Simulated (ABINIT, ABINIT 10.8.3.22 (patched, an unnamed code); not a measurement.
## InP (F-43m): G0W0 on several meshes in ABINIT

How does the mesh move the gap of InP (F-43m)?

Program: ABINIT 10.8.3.22 (patched build). Level of theory: PBE and many-body steps on it, plane waves. Results are calculated unless marked as measured.

The database entry behind the starting cell differs from later determinations by our own check (0.1 to 0.3 % short, probably kX units), so it need not match the best structure at ambient conditions.

**1. The structure**

The structure is cubic, space group F-43m (No. 216). The conventional cell has a = 5.861 Å, b = 5.861 Å, c = 5.861 Å, α = 90.00°, β = 90.00°, γ = 90.00°. Nearest to In lie 4 P at 2.54 Å. Nearest to P lie 4 In at 2.54 Å. Farther neighbours are not listed.

The cell and positions come from the Crystallography Open Database and are kept as given unless a step says otherwise.

**2. Empty states on the mesh, 4×4×4 mesh, 98 bands**

This step: ABINIT 10.8.3.22 (patched build); DFT, PBE, plane waves, norm-conserving pseudopotentials.

The sums over transitions need many empty states on a uniform mesh; this step solves for them.

run.abi reads:

```
acell 3*1.0 Angstrom
rprim 
  0.000000000000 2.930500000000 2.930500000000
  2.930500000000 -0.000000000000 2.930500000000
  2.930500000000 2.930500000000 0.000000000000
ntypat 2
znucl 49 15
natom 2
typat 1 2
xred 
  0.000000000000 0.000000000000 0.000000000000
  0.250000000000 0.250000000000 0.250000000000
pp_dirpath "pseudos"
pseudos "In.upf, P.upf"
ecut 31
ngkpt 4 4 4
nshiftk 1
shiftk 0 0 0
kptopt 1
chksymbreak 0
iscf -2
irdden 1
istwfk *1
nband 98
nbdbuf 8
tolwfr 1e-09
nstep 60
prtvol 0
indata_prefix "in"
outdata_prefix "out"
tmpdata_prefix "tmp"
```

Command:

```
> abinit run.abi > log
```

Numbers of over 12 decimals in the logs are rounded to 6 here.

The program printed:

```text
.Version 10.8.3.22 of ABINIT. v10.8.2 released Aug 2026.

 Symmetries : space group F-4 3 m (#216); Bravais cF (face-center cubic)
[... echo of the input left out ...]
== DATASET  1 ==================================================================
-   mpi_nproc: 1, omp_nthreads: -1 (-1 if OMP is not activated)

--- !DatasetInfo
iteration_state: {dtset: 1, }
dimensions: {natom: 2, nkpt: 8, mband: 98, nsppol: 1, nspinor: 1, nspden: 1, mpw: 2826, }
cutoff_energies: {ecut:  31.0, pawecutdg:  -1.0, }
[...]
2.73536    2.73536    2.74328    2.75533    2.75533    2.75533    2.81355    2.81355
   2.83581    2.83581    2.83581    2.98832    2.98898    2.98964    2.99969    3.00005
   3.00195    3.00427
 prteigrs : prtvol=0 or 1, do not print more k-points.

== END DATASET(S) ==============================================================
================================================================================

 -outvars: echo values of variables after computation  --------
            nband          98
             nkpt           8
          spgroup         216
 [... the other variables as echoed above ...]

 Calculation completed.
```

It took 58 s on 1 MPI rank of Intel Xeon Platinum 8375C at 2.90GHz (Ice Lake), shared host; peak memory 0.09 GiB.

This step gave:

| Property | Result |
| --- | --- |
| gap | 0.7094 eV |
| k of the valence top | 0, 0, 0 |
| k of the conduction bottom | 0, 0, 0 |
| least direct gap | 0.7094 eV |
| k points computed | 8 |
| lowest point of the top converged band, above the valence top | 68.9618 eV |

On this mesh the gap is 0.709 eV.

The density comes from a self-consistent run that is not shown.

**3. Screening, 4×4×4 mesh, 42 bands, screening to 114.3 eV**

The RPA dielectric matrix is built and inverted for each q.

This step: RPA screening on PBE, plane waves, norm-conserving pseudopotentials.

run.abi: that of step 2 with these lines changed.

```diff
@@ -20,10 +20,11 @@
 chksymbreak 0
-iscf -2
-irdden 1
 istwfk *1
-nband 98
-nbdbuf 8
-tolwfr 1e-09
-nstep 60
-prtvol 0
+occopt 1
+irdwfk 1
+optdriver 3
+nband 42
+ecuteps 4.2
+inclvkb 2
+awtr 1
+symchi 1
 indata_prefix "in"
```

Command:

```
> abinit run.abi > log
```

The program printed:

```text
.Version 10.8.3.22 of ABINIT. v10.8.2 released Aug 2026.

 Symmetries : space group F-4 3 m (#216); Bravais cF (face-center cubic)
[... echo of the input left out ...]
== DATASET  1 ==================================================================
-   mpi_nproc: 1, omp_nthreads: -1 (-1 if OMP is not activated)

--- !DatasetInfo
iteration_state: {dtset: 1, }
dimensions: {natom: 2, nkpt: 8, mband: 42, nsppol: 1, nspinor: 1, nspden: 1, mpw: 2826, }
cutoff_energies: {ecut:  31.0, pawecutdg:  -1.0, }
electrons: {nelect:   1.80000000E+01, charge:   0.00000000E+00, occopt:   1.00000000E+00, tsmear:   1.00000000E-02, }

 SCREENING: Calculation of the susceptibility and dielectric matrices

 Based on a program developped by R.W. Godby, V. Olevano, G. Onida, and L. Reining.
 Incorporated in ABINIT by V. Olevano, G.-M. Rignanese, and M. Torrent.
.Using double precision arithmetic ; gwpc =  8

[... cell and pseudopotentials left out ...]
--------------------------------------------------------------------------------

 ==== K-mesh for the wavefunctions ====
 Number of points in the irreducible wedge :     8
[... list of points left out ...]
 Together with 24 symmetry operations and time-reversal symmetry
 yields    64 points in the full Brillouin Zone.

 ==== Q-mesh for the screening function ====
 Number of points in the irreducible wedge :     8
[... list of points left out ...]
 Together with 24 symmetry operations and time-reversal symmetry
 yields    64 points in the full Brillouin Zone.

 setmesh: FFT mesh size selected  =    27x   27x   27
          total number of points  =        19683

 vcoul_init : cutoff-mode = AUXILIARY_FUNCTION
 q-points for optical limit:   1
     1)      0.000010    0.000020    0.000030

- screening: taking advantage of time-reversal symmetry
- Maximum band index for partially occupied states nbvw = 9
- Remaining bands to be divided among processors   nbcw = 33
- Number of bands treated by each node ~33

 Number of electrons calculated from density =   18.0000; Expected =   18.0000
 average of density, n =  0.052993
 r_s =    1.6516
 omega_plasma =   22.2058 [eV]

 calculating chi0 at frequencies [eV] :
  1    0.000000E+00    0.000000E+00
  2    0.000000E+00    2.220578E+01

--------------------------------------------------------------------------------
  q-point number  1        q = ( 0.000000, 0.000000, 0.000000) [r.l.u.]
--------------------------------------------------------------------------------
[... chi0 elements left out ...]
 For q-point:  0.000010 0.000020 0.000030
  dielectric constant =  42.9793
  dielectric constant without local fields =  45.5240

  Average fulfillment of the sum rule on Im[epsilon] for q-point    1 :     46.16  [%]
[... wings left out ...]
  q-point number  2        q = ( 0.250000, 0.000000, 0.000000) [r.l.u.]
--------------------------------------------------------------------------------
[... chi0 elements left out ...]
  Average fulfillment of the sum rule on Im[epsilon] for q-point    2 :     67.30  [%]

 [... 6 further q-points ...]
```

Elapsed: 16 s, on 1 MPI rank; peak memory 0.18 GiB.

This step gave:

```
ε∞ with local fields, on this mesh, along the program's q direction : 42.98
the same without local fields                                       : 45.52
plasma frequency                                                    : 22.21 eV
plane waves in the screening matrix                                 : 137
```

Local fields lower ε∞ by 6 %. On a Γ-centred mesh this coarse the value itself is usually too large, while a short band sum pulls it down.

**4. 4×4×4**

The self-energy is evaluated for the states that the input lists, and the levels follow from it, in one-shot runs by the linearised quasiparticle equation.

This step: G0W0 on PBE, plane waves, norm-conserving pseudopotentials.

run.abi: that of step 3 with these lines changed.

```diff
@@ -23,8 +23,15 @@
 irdwfk 1
-optdriver 3
+optdriver 4
 nband 42
+gwcalctyp 0
+ecutsigx 31
+symsigma 1
+nkptgw 1
+kptgw 
+  0.0000000000 0.0000000000 0.0000000000
+bdgw 
+  7 13
 ecuteps 4.2
-inclvkb 2
-awtr 1
-symchi 1
+irdscr 1
+ppmodel 1
 indata_prefix "in"
```

Command:

```
> abinit run.abi > log
```

The program printed:

```text
.Version 10.8.3.22 of ABINIT. v10.8.2 released Aug 2026.

 Symmetries : space group F-4 3 m (#216); Bravais cF (face-center cubic)
[... echo of the input left out ...]
== DATASET  1 ==================================================================
-   mpi_nproc: 1, omp_nthreads: -1 (-1 if OMP is not activated)

--- !DatasetInfo
iteration_state: {dtset: 1, }
dimensions: {natom: 2, nkpt: 8, mband: 42, nsppol: 1, nspinor: 1, nspden: 1, mpw: 2826, }
cutoff_energies: {ecut:  31.0, pawecutdg:  -1.0, }
electrons: {nelect:   1.80000000E+01, charge:   0.00000000E+00, occopt:   1.00000000E+00, tsmear:   1.00000000E-02, }

 SIGMA: Calculation of the GW corrections

 Based on a program developped by R.W. Godby, V. Olevano, G. Onida, and L. Reining.
 Incorporated in ABINIT by V. Olevano, G.-M. Rignanese, and M. Torrent.
.Using double precision arithmetic ; gwpc =  8

[... cell and pseudopotentials left out ...]
--------------------------------------------------------------------------------

 ==== K-mesh for the wavefunctions ====
 Number of points in the irreducible wedge :     8
[... list of points left out ...]
 Together with 24 symmetry operations and time-reversal symmetry
 yields    64 points in the full Brillouin Zone.

 ==== Q-mesh for screening function ====
 Number of points in the irreducible wedge :     8
[... list of points left out ...]
 Together with 24 symmetry operations and time-reversal symmetry
 yields    64 points in the full Brillouin Zone.

 vcoul_init : cutoff-mode = AUXILIARY_FUNCTION
 q-points for optical limit:   1
     1)      0.000010    0.000020    0.000030
 setmesh: FFT mesh size selected  =    40x   40x   40
          total number of points  =        64000

 Number of electrons calculated from density =   18.0000; Expected =   18.0000
 average of density, n =  0.052993
 r_s =    1.6516
 omega_plasma =   22.2058 [eV]

 === KS Band Gaps ===
  >>>> For spin  1
   Minimum direct gap =   0.7094 [eV], located at k-point      :   0.0000  0.0000  0.0000
   Fundamental gap    =   0.7094 [eV], Top of valence bands at :   0.0000  0.0000  0.0000
                                       Bottom of conduction at :   0.0000  0.0000  0.0000
 SIGMA fundamental parameters:
 PLASMON POLE MODEL  1
 number of plane-waves for SigmaX                 2741
 number of plane-waves for SigmaC and W            137
 number of plane-waves for wavefunctions          2741
 number of bands                                    42
 number of independent spin polarizations            1
 number of spinorial components                      1
 number of k-points in IBZ                           8
 number of q-points in IBZ                           8
 number of symmetry operations                      24
 number of k-points in BZ                           64
 number of q-points in BZ                           64
 number of frequencies for dSigma/dE                 9
 frequency step for dSigma/dE [eV]                0.25
 number of omega for Sigma on real axis              0
 max omega for Sigma on real axis  [eV]           0.00
 zcut for avoiding poles [eV]                     0.10

 EPSILON^-1 parameters (SCR file):
 dimension of the eps^-1 matrix on file            137
 dimension of the eps^-1 matrix used               137
 number of plane-waves for wavefunctions          2741
 number of bands                                    42
 number of q-points in IBZ                           8
 number of frequencies                               2
 number of real frequencies                          1
 number of imag frequencies                          1

 matrix elements of self-energy operator (all in [eV])

 Perturbative Calculation

--- !SelfEnergy_ee
iteration_state: {dtset: 1, }
kpoint     : [   0.000,    0.000,    0.000, ]
spin       : 1
KS_gap     :    0.709
QP_gap     :    1.021
Delta_QP_KS:    0.312
data: !SigmaeeData |
     Band     E0 <VxcDFT>   SigX SigC(E0)      Z dSigC/dE  Sig(E)    E-E0       E
        7   4.474 -12.528 -14.199   1.736   0.773  -0.293 -12.478   0.050   4.524
        8   4.474 -12.528 -14.199   1.736   0.773  -0.293 -12.478   0.050   4.524
        9   4.474 -12.528 -14.199   1.736   0.773  -0.293 -12.478   0.050   4.524
       10   5.183 -11.291  -7.493  -3.337   0.787  -0.271 -10.929   0.362   5.545
       11   8.562 -10.216  -6.368  -3.571   0.792  -0.263  -9.996   0.219   8.781
       12   8.562 -10.216  -6.368  -3.571   0.792  -0.263  -9.996   0.219   8.781
       13   8.562 -10.216  -6.368  -3.571   0.792  -0.263  -9.996   0.219   8.781

== END DATASET(S) ==============================================================
================================================================================

 -outvars: echo values of variables after computation  --------
           etotal      0.0000000000E+00
            nband          42
             nkpt           8
          spgroup         216
 [... the other variables as echoed above ...]

 Calculation completed.
```

Elapsed: 4.4 s, on 1 MPI rank; peak memory 0.19 GiB.

Numbers from this step:

```yaml
g0w0_gap_on_the_points_computed: 1.021 eV
starting_gap_on_the_mesh: 0.7094 eV
k_of_the_valence_top: 0, 0, 0
k_of_the_conduction_bottom: 0, 0, 0
z_at_the_valence_top: 0.773
z_at_the_conduction_bottom: 0.787
least_direct_g0w0_gap_on_the_computed_points: 1.021 eV
```

The gap on the mesh goes from 0.71 eV to 1.02 eV, a correction of +0.31 eV.

**5. Empty states on the mesh, 2×2×2 mesh, 46 bands**

This step: DFT, PBE, plane waves, norm-conserving pseudopotentials.

run.abi: that of step 4 with these lines changed.

```diff
@@ -15,3 +15,3 @@
 ecut 31
-ngkpt 4 4 4
+ngkpt 2 2 2
 nshiftk 1
@@ -20,18 +20,10 @@
 chksymbreak 0
+iscf -2
+irdden 1
 istwfk *1
-occopt 1
-irdwfk 1
-optdriver 4
-nband 42
-gwcalctyp 0
-ecutsigx 31
-symsigma 1
-nkptgw 1
-kptgw 
-  0.0000000000 0.0000000000 0.0000000000
-bdgw 
-  7 13
-ecuteps 4.2
-irdscr 1
-ppmodel 1
+nband 46
+nbdbuf 4
+tolwfr 1e-09
+nstep 60
+prtvol 0
 indata_prefix "in"
```

Command:

```
> abinit run.abi > log
```

The program printed:

```text
.Version 10.8.3.22 of ABINIT. v10.8.2 released Aug 2026.

 Symmetries : space group F-4 3 m (#216); Bravais cF (face-center cubic)
[... echo of the input left out ...]
== DATASET  1 ==================================================================
-   mpi_nproc: 1, omp_nthreads: -1 (-1 if OMP is not activated)

--- !DatasetInfo
iteration_state: {dtset: 1, }
dimensions: {natom: 2, nkpt: 3, mband: 46, nsppol: 1, nspinor: 1, nspden: 1, mpw: 2788, }
cutoff_energies: {ecut:  31.0, pawecutdg:  -1.0, }
[...]
1.05086    1.05086    1.07230    1.07230    1.07263    1.07263    1.07263    1.20216
   1.38624    1.40841    1.40841    1.44822    1.44822    1.44822    1.46961    1.54363
   1.54363    1.54363    1.57717    1.57718    1.57718    1.59858
 prteigrs : prtvol=0 or 1, do not print more k-points.

== END DATASET(S) ==============================================================
================================================================================

 -outvars: echo values of variables after computation  --------
            nband          46
             nkpt           3
          spgroup         216
 [... the other variables as echoed above ...]

 Calculation completed.
```

Run time: 11 s. Hardware: 1 MPI rank; peak memory 0.06 GiB.

Numbers from this step:

```yaml
gap: 0.7094 eV
k_of_the_valence_top: 0, 0, 0
k_of_the_conduction_bottom: 0, 0, 0
least_direct_gap: 0.7094 eV
k_points_computed: 3
lowest_point_of_the_top_converged_band_above_the_valence_top: 36.54 eV
```

On this mesh the gap is 0.709 eV.

**6. Screening, 2×2×2 mesh, 42 bands, screening to 114.3 eV**

This step: RPA screening on PBE, plane waves, norm-conserving pseudopotentials.

run.abi: that of step 5 with these lines changed.

```diff
@@ -20,10 +20,11 @@
 chksymbreak 0
-iscf -2
-irdden 1
 istwfk *1
-nband 46
-nbdbuf 4
-tolwfr 1e-09
-nstep 60
-prtvol 0
+occopt 1
+irdwfk 1
+optdriver 3
+nband 42
+ecuteps 4.2
+inclvkb 2
+awtr 1
+symchi 1
 indata_prefix "in"
```

Command:

```
> abinit run.abi > log
```

The program printed:

```text
.Version 10.8.3.22 of ABINIT. v10.8.2 released Aug 2026.

 Symmetries : space group F-4 3 m (#216); Bravais cF (face-center cubic)
[... echo of the input left out ...]
== DATASET  1 ==================================================================
-   mpi_nproc: 1, omp_nthreads: -1 (-1 if OMP is not activated)

--- !DatasetInfo
iteration_state: {dtset: 1, }
dimensions: {natom: 2, nkpt: 3, mband: 42, nsppol: 1, nspinor: 1, nspden: 1, mpw: 2788, }
cutoff_energies: {ecut:  31.0, pawecutdg:  -1.0, }
electrons: {nelect:   1.80000000E+01, charge:   0.00000000E+00, occopt:   1.00000000E+00, tsmear:   1.00000000E-02, }

 SCREENING: Calculation of the susceptibility and dielectric matrices

 Based on a program developped by R.W. Godby, V. Olevano, G. Onida, and L. Reining.
 Incorporated in ABINIT by V. Olevano, G.-M. Rignanese, and M. Torrent.
.Using double precision arithmetic ; gwpc =  8

[... cell and pseudopotentials left out ...]
--------------------------------------------------------------------------------

 ==== K-mesh for the wavefunctions ====
 Number of points in the irreducible wedge :     3
[... list of points left out ...]
 Together with 24 symmetry operations and time-reversal symmetry
 yields     8 points in the full Brillouin Zone.

 ==== Q-mesh for the screening function ====
 Number of points in the irreducible wedge :     3
[... list of points left out ...]
 Together with 24 symmetry operations and time-reversal symmetry
 yields     8 points in the full Brillouin Zone.

 setmesh: FFT mesh size selected  =    27x   27x   27
          total number of points  =        19683

 vcoul_init : cutoff-mode = AUXILIARY_FUNCTION
 q-points for optical limit:   1
     1)      0.000010    0.000020    0.000030

- screening: taking advantage of time-reversal symmetry
- Maximum band index for partially occupied states nbvw = 9
- Remaining bands to be divided among processors   nbcw = 33
- Number of bands treated by each node ~33

 Number of electrons calculated from density =   18.0000; Expected =   18.0000
 average of density, n =  0.052993
 r_s =    1.6516
 omega_plasma =   22.2058 [eV]

 calculating chi0 at frequencies [eV] :
  1    0.000000E+00    0.000000E+00
  2    0.000000E+00    2.220578E+01

--------------------------------------------------------------------------------
  q-point number  1        q = ( 0.000000, 0.000000, 0.000000) [r.l.u.]
--------------------------------------------------------------------------------
[... chi0 elements left out ...]
 For q-point:  0.000010 0.000020 0.000030
  dielectric constant = 207.3972
  dielectric constant without local fields = 266.4676

  Average fulfillment of the sum rule on Im[epsilon] for q-point    1 :     45.26  [%]
[... wings left out ...]
  q-point number  2        q = ( 0.500000, 0.000000, 0.000000) [r.l.u.]
--------------------------------------------------------------------------------
[... chi0 elements left out ...]
  Average fulfillment of the sum rule on Im[epsilon] for q-point    2 :     58.07  [%]

 [... 1 further q-points ...]
```

Run time: 3 s. Hardware: 1 MPI rank; peak memory 0.1 GiB.

Numbers from this step:

```yaml
eps_infinity_with_local_fields_on_this_mesh_along_the_program_s_q_direction: 207.4
the_same_without_local_fields: 266.5
plasma_frequency: 22.21 eV
plane_waves_in_the_screening_matrix: 137
```

(Part 1 of 2 ends here.)

[Paths, hosts, dates, memory and timing lines, banners, echoed tables and standing remarks are left out of the program output.]

[Logs are printed without paths, hosts, clocks, repeated set-up lines and the standing remarks that a program may print on its own settings, such as how far it seeks lower states.]

[Runs of the session that timed out or met a known fault of the program may be left out.]

[Hosts, paths, dates, database ids (printed as entryN), source tags and the programs' standing remarks are cut or masked in the printed files.]

[G0W0 gaps are taken among the corrected bands and points alone; a level outside them can change the order at an edge.]

[Where the unnamed code stands beside ABINIT at settings called matched, ABINIT's density can come from a denser mesh and the files from another edition; pairs whose starting gaps differed by over 0.03 eV were left out, so agreement reads better than it is.]
